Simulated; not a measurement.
# BN (F-43m): optical mode 2 T2, singlet against strain, fitted and tested on a withheld row

System: BN (F-43m), 1 B and 1 N in the cell. From the study “BN (F-43m): modes against biaxial strain in the (001) plane”.

Method: DFT PBE, scalar-relativistic, plane waves, PAW; PAW set soft_1. Settings shared by all rows: cutoff 420 eV, 12×12×12 k-mesh. These are harmonic frequencies at zero temperature: anharmonic shifts, linewidths and thermal expansion are left out. Only the zone centre was solved, so an instability at another wavevector cannot show here.

Without the LO-TO term; optical modes are counted from below at rest and tracked from member to member by their patterns, and modes that stay within 0.3 cm⁻¹ of each other stand once; labels, where given, are those at rest; the edges not held and the atoms are relaxed in each cell.

The table, with one value held back:

| strain (%) | optical mode 2 T2, singlet (cm⁻¹) |
| --- | --- |
| -4 | 1084.1 |
| -3 | ? |
| -2 | 1054.0 |
| -1 | 1039.4 |
| 0 | 1025.3 |
| 1 | 1011.6 |
| 2 | 998.3 |
| 3 | 985.4 |
| 4 | 972.9 |

What optical mode 2 T2, singlet should the row at strain = -3 % hold? Fit a suitable law to the other rows.

**Law.** A mode that keeps its pattern shifts smoothly with strain, linearly at first; a cubic holds the slope and its change. In symbols, ω = c0 + c1 x + c2 x² + c3 x³, x in %, with optical mode 2 T2, singlet in cm⁻¹.

**Fit.** Least squares on 8 rows gives c0 = 1025.32, c1 = -13.921, c2 = 0.19945 and c3 = 0.0013424.

| strain (%) | computed | fit | computed − fit |
| --- | --- | --- | --- |
| -4 | 1084.1 | 1084.11 | -0.01 |
| -2 | 1054.0 | 1053.95 | 0.05 |
| -1 | 1039.4 | 1039.44 | -0.04 |
| 0 | 1025.3 | 1025.32 | -0.02 |
| 1 | 1011.6 | 1011.60 | 0.00 |
| 2 | 998.3 | 998.29 | 0.01 |
| 3 | 985.4 | 985.39 | 0.01 |
| 4 | 972.9 | 972.91 | -0.01 |

At zero strain the mode shifts by -13.9 cm⁻¹, or -1.36 %, for each percent of strain.

**Prediction.** At strain = -3 % the law predicts 1068.84 cm⁻¹. The computed value is 1068.8 cm⁻¹, within one unit of its last digit of the prediction. The row lies between fitted rows, so this is an interpolation. The miss is of the size of the rounding of the printed values.

Measured cost of this study's runs, whether or not they are used above (PBE, BN, 2 atoms, k-mesh 12×12×12, cutoff 420 eV), all on 4 threads of Intel Xeon at 2.50GHz (Skylake/Cascade Lake), shared host:

| run | runs | wall time |
| --- | --- | --- |
| cell relaxation | 10 | 2.9 to 13 s each |
| DFPT phonons | 9 | 12 to 39 s each |

[Hosts, paths, dates, database ids (printed as entryN), source tags and the programs' standing remarks are cut or masked in the printed files.]
